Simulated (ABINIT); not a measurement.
# Ag (Silver): phonons and their coupling to the electrons, part 3 of 5

Aim: phonons of metallic Ag (Silver) and how strongly they couple to the electrons.

ABINIT 10.8.3; DFT PBE, scalar-relativistic, plane waves, PseudoDojo norm-conserving pseudopotentials.

So far. Step 3 (Relaxation): The volume changes by +4.8 % in this run and stands +4.8 % from the first cell. Step 4 (Self-consistent run for the response): The cell stands at -1.8 GPa: the relaxation ran with a smoothed and higher cutoff, and the difference is a stress of the finite basis. The relaxed cell has a = 4.150 Å (conventional setting).

**7. Interpolated phonon bands**

anaddb transforms the dynamical matrices to force constants and back along the path; points of the mesh come back as solved, but for the sum rule and, in polar crystals, the LO-TO term at Γ; the rest is interpolation.

The input, anaddb.abi:

```
ddb_filepath "all_DDB"
output_file "anaddb.abo"
outdata_prefix "anaddb"
ifcflag 1
ngqpt 4 4 4
nqshft 1
q1shft 0.0 0.0 0.0
asr 1
chneut 0
dipdip 0
dipquad 0
quadquad 0
enunit 0
eivec 0
nph1l 62
qph1l 
    0.0 0.0 0.0 1.0
    0.05 0.0 0.05 1.0
    0.1 0.0 0.1 1.0
    0.15 0.0 0.15 1.0
    0.2 0.0 0.2 1.0
    0.25 0.0 0.25 1.0
    0.3 0.0 0.3 1.0
    0.35 0.0 0.35 1.0
    0.4 0.0 0.4 1.0
    0.45 0.0 0.45 1.0
    0.5 0.0 0.5 1.0
    0.5125 0.025 0.5125 1.0
    0.525 0.05 0.525 1.0
    0.5375 0.075 0.5375 1.0
    0.55 0.1 0.55 1.0
    0.5625 0.125 0.5625 1.0
    0.575 0.15 0.575 1.0
    0.5875 0.175 0.5875 1.0
    0.6 0.2 0.6 1.0
    0.6125 0.225 0.6125 1.0
    0.625 0.25 0.625 1.0
    0.375 0.375 0.75 1.0
    0.3375 0.3375 0.675 1.0
    0.3 0.3 0.6 1.0
    0.2625 0.2625 0.525 1.0
    0.225 0.225 0.45 1.0
    0.1875 0.1875 0.375 1.0
    0.15 0.15 0.3 1.0
    0.1125 0.1125 0.225 1.0
    0.075 0.075 0.15 1.0
    0.0375 0.0375 0.075 1.0
    0.0 0.0 0.0 1.0
    0.05 0.05 0.05 1.0
    0.1 0.1 0.1 1.0
    0.15 0.15 0.15 1.0
    0.2 0.2 0.2 1.0
    0.25 0.25 0.25 1.0
    0.3 0.3 0.3 1.0
    0.35 0.35 0.35 1.0
    0.4 0.4 0.4 1.0
    0.45 0.45 0.45 1.0
    0.5 0.5 0.5 1.0
    0.5 0.475 0.525 1.0
    0.5 0.45 0.55 1.0
    0.5 0.425 0.575 1.0
    0.5 0.4 0.6 1.0
    0.5 0.375 0.625 1.0
    0.5 0.35 0.65 1.0
    0.5 0.325 0.675 1.0
    0.5 0.3 0.7 1.0
    0.5 0.275 0.725 1.0
    0.5 0.25 0.75 1.0
    0.5 0.225 0.725 1.0
    0.5 0.2 0.7 1.0
    0.5 0.175 0.675 1.0
    0.5 0.15 0.65 1.0
    0.5 0.125 0.625 1.0
    0.5 0.1 0.6 1.0
    0.5 0.075 0.575 1.0
    0.5 0.05 0.55 1.0
    0.5 0.025 0.525 1.0
    0.5 0.0 0.5 1.0
```

The input, mrgddb.in:

```
all_DDB
merged
8
dfpt_gammao_DDB
dfpt_qo_DS1_DDB
dfpt_qo_DS2_DDB
dfpt_qo_DS3_DDB
dfpt_qo_DS4_DDB
dfpt_qo_DS5_DDB
dfpt_qo_DS6_DDB
dfpt_qo_DS7_DDB
```

The run is started by

```sh
> mrgddb < mrgddb.in > mrgddb.log
> OMP_NUM_THREADS=1 anaddb anaddb.abi > anaddb.log
```

Numbers of over 12 decimals in the logs are rounded to 6 here.

anaddb.abo, the main output file:

```text
[banners, grids, parts of the stress and lines that vanish by symmetry left out]
-outvars_anaddb: echo values of input variables ----------------------

 Flags :
[...]
Phonon wavevector (reduced coordinates) :  0.00000  0.00000  0.00000
 Phonon energies in Hartree :
[...]
Phonon frequencies in cm-1    :
-  0.000000E+00  0.000000E+00  0.000000E+00
[...]
Phonon wavevector (reduced coordinates) :  0.05000  0.00000  0.05000
 Phonon energies in Hartree :
[...]
Phonon frequencies in cm-1    :
-  1.541201E+01  1.541201E+01  2.603685E+01
[...]
Phonon wavevector (reduced coordinates) :  0.10000  0.00000  0.10000
 Phonon energies in Hartree :
[...]
Phonon frequencies in cm-1    :
-  3.086789E+01  3.086789E+01  5.142466E+01
[...]
Phonon wavevector (reduced coordinates) :  0.15000  0.00000  0.15000
 Phonon energies in Hartree :
[...]
Phonon frequencies in cm-1    :
-  4.609739E+01  4.609739E+01  7.537608E+01
[...]
Phonon wavevector (reduced coordinates) :  0.20000  0.00000  0.20000
 Phonon energies in Hartree :
[...]
Phonon frequencies in cm-1    :
-  6.049610E+01  6.049610E+01  9.699453E+01
  Phonon wavevector (reduced coordinates) :  0.25000  0.00000  0.25000
 Phonon energies in Hartree :
[...]
Phonon frequencies in cm-1    :
-  7.337856E+01  7.337856E+01  1.154764E+02
  Phonon wavevector (reduced coordinates) :  0.30000  0.00000  0.30000
 Phonon energies in Hartree :
[...]
Phonon frequencies in cm-1    :
-  8.424912E+01  8.424912E+01  1.303360E+02
  Phonon wavevector (reduced coordinates) :  0.35000  0.00000  0.35000
 Phonon energies in Hartree :
[...]
Phonon frequencies in cm-1    :
-  9.287724E+01  9.287724E+01  1.414871E+02
  Phonon wavevector (reduced coordinates) :  0.40000  0.00000  0.40000
 Phonon energies in Hartree :
[...]
Phonon frequencies in cm-1    :
-  9.917389E+01  9.917389E+01  1.491357E+02
  Phonon wavevector (reduced coordinates) :  0.45000  0.00000  0.45000
 Phonon energies in Hartree :
[...]
Phonon frequencies in cm-1    :
-  1.030407E+02  1.030407E+02  1.535771E+02
  Phonon wavevector (reduced coordinates) :  0.50000  0.00000  0.50000
 Phonon energies in Hartree :
[...]
Phonon frequencies in cm-1    :
-  1.043503E+02  1.043503E+02  1.550318E+02
  Phonon wavevector (reduced coordinates) :  0.51250  0.02500  0.51250
 Phonon energies in Hartree :
[...]
Phonon frequencies in cm-1    :
-  1.042306E+02  1.045196E+02  1.548631E+02
  Phonon wavevector (reduced coordinates) :  0.52500  0.05000  0.52500
 Phonon energies in Hartree :
[...]
Phonon frequencies in cm-1    :
-  1.038730E+02  1.050266E+02  1.543591E+02
  Phonon wavevector (reduced coordinates) :  0.53750  0.07500  0.53750
 Phonon energies in Hartree :
[...]
Phonon frequencies in cm-1    :
-  1.032825E+02  1.058687E+02  1.535255E+02
[...]
Phonon wavevector (reduced coordinates) :  0.50000  0.17500  0.67500
 Phonon energies in Hartree :
[...]
Phonon frequencies in cm-1    :
-  1.000497E+02  1.167791E+02  1.403832E+02
  Phonon wavevector (reduced coordinates) :  0.50000  0.15000  0.65000
 Phonon energies in Hartree :
[...]
Phonon frequencies in cm-1    :
-  1.007588E+02  1.134952E+02  1.439340E+02
  Phonon wavevector (reduced coordinates) :  0.50000  0.12500  0.62500
 Phonon energies in Hartree :
[...]
Phonon frequencies in cm-1    :
-  1.015684E+02  1.106691E+02  1.471164E+02
  Phonon wavevector (reduced coordinates) :  0.50000  0.10000  0.60000
 Phonon energies in Hartree :
[...]
Phonon frequencies in cm-1    :
-  1.024020E+02  1.083554E+02  1.498507E+02
  Phonon wavevector (reduced coordinates) :  0.50000  0.07500  0.57500
 Phonon energies in Hartree :
[...]
Phonon frequencies in cm-1    :
-  1.031742E+02  1.065767E+02  1.520645E+02
  Phonon wavevector (reduced coordinates) :  0.50000  0.05000  0.55000
 Phonon energies in Hartree :
[...]
Phonon frequencies in cm-1    :
-  1.038004E+02  1.053288E+02  1.536955E+02
  Phonon wavevector (reduced coordinates) :  0.50000  0.02500  0.52500
 Phonon energies in Hartree :
[...]
Phonon frequencies in cm-1    :
-  1.042086E+02  1.045930E+02  1.546950E+02
  Phonon wavevector (reduced coordinates) :  0.50000  0.00000  0.50000
 Phonon energies in Hartree :
[...]
Phonon frequencies in cm-1    :
-  1.043503E+02  1.043503E+02  1.550318E+02
-
```

Run time: 0.58 s. Hardware: 1 thread of Arm Neoverse V2, shared host.

This step gave:

```yaml
lowest_frequency_on_the_path: 0 cm⁻¹
```

Anaddb. The phonon branches at the labelled points (cm⁻¹):

```tsv
point	branch 1	branch 2	branch 3
Γ	0	0	0
halfway	73	73	116
X	104	104	155
halfway	101	108	151
U	94	120	140
jump to K	94	120	140
halfway	53	80	123
Γ	0	0	0
halfway	48	48	114
L	70	70	158
halfway	82	103	146
W	99	128	128
halfway	102	111	147
X	104	104	155
```

The phonon branches as a text plot (rows in cm⁻¹):

```
    155 |           ***                         *****          **
    148 |         **   **                      *     **       *
    142 |        *       **                   *        *    **
    135 |                   ****                        *  *
    129 |       *          *                 *           **
    122 |                 * *   *                          *
    116 |      *        **                  *           *   **
    109 |              *     **  *                     *      *
    102 |         ******                              *    ******
     96 |    **  *      ***    *           *         *   **
     89 |                  *                           **
     83 |       *           *   * **                * *
     76 |   *  *                          *        ***
     69 |                    **                *****
     63 |    **                * *            *
     56 |                           *        *
     50 |  *                    * **     *  *
     43 |   *                    *
     36 |                                  *
     30 |  *                      ****    *
     23 | *                         *   **
     16 | *                          *
     10 |                            *  *
      3 |*                            **
         Γ           X  U|K            Γ         L        W     X
```

All branches are real along the path.

**8. Sums over the zone**

Sums over the zone need many more wavevectors than were solved, so the interpolation is sampled on a dense mesh.

The input, anaddb.abi:

```
ddb_filepath "all_DDB"
output_file "anaddb.abo"
outdata_prefix "anaddb"
ifcflag 1
ngqpt 4 4 4
nqshft 1
q1shft 0.0 0.0 0.0
asr 1
chneut 0
dipdip 0
dipquad 0
quadquad 0
prtdos 2
ng2qpt 19 19 19
dosdeltae 4.5563e-06
ntemper 11
temperinc 100.0
tempermin 0.0
```

The run is started by

```sh
> OMP_NUM_THREADS=1 anaddb anaddb.abi > anaddb.log
```

anaddb.abo, the main output file:

```text
[banners, grids, parts of the stress and lines that vanish by symmetry left out]
-outvars_anaddb: echo values of input variables ----------------------

 Flags :
     ifcflag         1
 Miscellaneous information :
         asr         1
      chneut         0
 Interatomic Force Constants Inputs :
      dipdip         0
     dipquad         0
    quadquad         0
      ifcana         0
      ifcout         0
 Description of grid 1 :
        brav         1
       ngqpt         4         4         4
      nqshft         1
      q1shft
                     0.00000000E+00  0.00000000E+00  0.00000000E+00
 Phonon DOS information :
   dosdeltae  4.55630000E-06
    dossmear  4.55633525E-06
 Description of grid 2 (Fourier interp. or BZ sampling):
      ng2qpt        19        19        19
      ngrids         4
      q2shft         0.00000000E+00  0.00000000E+00  0.00000000E+00

================================================================================

 read the DDB information and perform some checks

  ==== Info on the Cryst% object ====
 Real(R)+Recip(G) space primitive vectors, cartesian coordinates (Bohr,Bohr^-1):
 R(1)=  0.0000000  3.9207314  3.9207314  G(1)= -0.1275272  0.1275272  0.1275272
 R(2)=  3.9207314  0.0000000  3.9207314  G(2)=  0.1275272 -0.1275272  0.1275272
 R(3)=  3.9207314  3.9207314  0.0000000  G(3)=  0.1275272  0.1275272 -0.1275272
 Unit cell volume ucvol=  1.2054002E+02 bohr^3
 Angles (23,13,12)=  6.00000000E+01  6.00000000E+01  6.00000000E+01 degrees
 Time-reversal symmetry is present
 Reduced atomic positions [iatom, xred, symbol]:
    1)    0.0000000  0.0000000  0.0000000  Ag

 DDB file with 8 blocks has been read.

================================================================================

 Calculation of the interatomic forces

       Homogeneous q point set in the B.Z.
 Grid q points  :       64
  1)   0.00000000E+00  0.00000000E+00  0.00000000E+00
  2)   2.50000000E-01  0.00000000E+00  0.00000000E+00
  3)   5.00000000E-01  0.00000000E+00  0.00000000E+00
  4)  -2.50000000E-01  0.00000000E+00  0.00000000E+00
  5)   0.00000000E+00  2.50000000E-01  0.00000000E+00
  6)   2.50000000E-01  2.50000000E-01  0.00000000E+00
  7)   5.00000000E-01  2.50000000E-01  0.00000000E+00
  8)  -2.50000000E-01  2.50000000E-01  0.00000000E+00
  9)   0.00000000E+00  5.00000000E-01  0.00000000E+00
 10)   2.50000000E-01  5.00000000E-01  0.00000000E+00
 11)   5.00000000E-01  5.00000000E-01  0.00000000E+00
 12)  -2.50000000E-01  5.00000000E-01  0.00000000E+00
 13)   0.00000000E+00 -2.50000000E-01  0.00000000E+00
 14)   2.50000000E-01 -2.50000000E-01  0.00000000E+00
[...]
58)   2.50000000E-01  5.00000000E-01 -2.50000000E-01
 59)   5.00000000E-01  5.00000000E-01 -2.50000000E-01
 60)  -2.50000000E-01  5.00000000E-01 -2.50000000E-01
 61)   0.00000000E+00 -2.50000000E-01 -2.50000000E-01
 62)   2.50000000E-01 -2.50000000E-01 -2.50000000E-01
 63)   5.00000000E-01 -2.50000000E-01 -2.50000000E-01
 64)  -2.50000000E-01 -2.50000000E-01 -2.50000000E-01

 The interatomic forces have been obtained

================================================================================

 Calculation of phonon density of states

 Average speed of sound partial sums:     0.9894052625E-03 (at units)
-                                   =           2.1645 [km/s]

 Debye frequency from partial sums:     0.7806939109E-03 (Ha)
-                                 =     0.5136719172E+01 (THz)
-Debye temperature from partial sums:     0.2465236391E+03 (K)

 Average speed of sound:     0.9592617664E-03 (at units)
-                      =           2.0986 [km/s]

 Debye frequency from DOS:     0.7569090729E-03 (Ha)
-                        =     0.4980222456E+01 (THz)
-Debye temperature from DOS:     0.2390129813E+03 (K)

-
```

Wall time 0.63 s (1 thread).

Read from the output:

* share of modes beyond 3i cm⁻¹ on the dense interpolated mesh: 0
* zero-point energy per atom: 18.83 meV
* heat capacity at 300 K: 24.42 J/(mol atoms K)
* vibrational entropy at 300 K: 44.60 J/(mol atoms K)

Tetrahedra. Table of phonon density of states by wavenumber; read off at these points:

```tsv
wavenumber (cm⁻¹)	phonon density of states (1/cm⁻¹/cell)
0.0	0
10.0	1.3e-4
20.0	0.00107
30.0	0.0027
40.0	0.00519
50.0	0.00892
60.0	0.0150
70.0	0.0301
80.0	0.0372
90.0	0.0395
97.0	0.0410
100.0	0.0338
110.0	0.0236
120.0	0.0192
130.0	0.00936
140.0	0.0501
144.0	0.0548
150.0	0.0207
160.0	0
```

Harmonic thermodynamic functions per atom, summed over the density of states scaled to three modes an atom; melting is ignored. Thermodynamic functions:

```tsv
T (K)	F_vib (meV/atom)	S (J/mol-atom/K)	C_V (J/mol-atom/K)
0	18.83	0	0
50	17.69	7.141	13.13
100	10.74	19.18	20.76
200	-17.99	34.81	23.78
300	-59.47	44.6	24.42
400	-109.5	51.66	24.64
500	-166	57.17	24.75
600	-227.7	61.69	24.81
700	-293.7	65.52	24.84
800	-363.3	68.84	24.87
900	-436.2	71.77	24.88
1000	-512	74.39	24.89
```

At 300 K the heat capacity has reached 98 % of the Dulong-Petit value.

**9. Levels on a dense mesh**

The coupling is a sum over pairs of states at the Fermi level and needs a much denser mesh than the density does.

The input, nscf.abi:

```
# bands on a dense mesh
iscf -2
getden_filepath "gso_DEN"
tolwfr 1.0d-16
nbdbuf 2
prtwf 1

# basis, mesh and filling
ecut 37.0
ngkpt 36 36 36
nshiftk 1
shiftk 0.0 0.0 0.0
istwfk *1
occopt 7
tsmear 0.01
nband 16
nstep 100
diemac 1000000.0
prtebands 0
prtgsr 0

# cell and atoms
acell 3*1.0 Angstrom
rprim 
    0.0 2.07476169 2.07476169
    2.07476169 0.0 2.07476169
    2.07476169 2.07476169 0.0
ntypat 1
znucl 47
natom 1
typat 1
xred 
    0.0 0.0 0.0
pp_dirpath "./pseudo"
pseudos "Ag.upf"
```

The run is started by

```sh
> OMP_NUM_THREADS=1 mpirun -n 16 abinit nscf.abi > nscf.log
```

nscf.abo, the main output file:

```text
[banners, grids, parts of the stress and lines that vanish by symmetry left out]
- input  file    -> nscf.abi
- output file    -> nscf.abo
- root for input  files -> nscfi
[...]
Symmetries : space group Fm -3 m (#225); Bravais cF (face-center cubic)
[...]
mpw =        1316          nfft =       32768          nkpt =        1240
[...]
== DATASET  1 ==================================================================
[...]
cutoff_energies: {ecut:  37.0, pawecutdg:  -1.0, }
[...]
-outvars: echo values of variables after computation
            acell      1.8897261259E+00  1.8897261259E+00  1.8897261259E+00 Bohr
================================================================================
```

Wall time 20 s (16 MPI ranks).

(Continued in part 4 of 5.)

[Host names and launcher messages were left out of these logs when they were recorded.]

[Logs are printed without paths, hosts, clocks, repeated set-up lines and the standing remarks that a program may print on its own settings, such as how far it seeks lower states.]

[Hosts, paths, dates, database ids (printed as entryN), source tags and the programs' standing remarks are cut or masked in the printed files.]
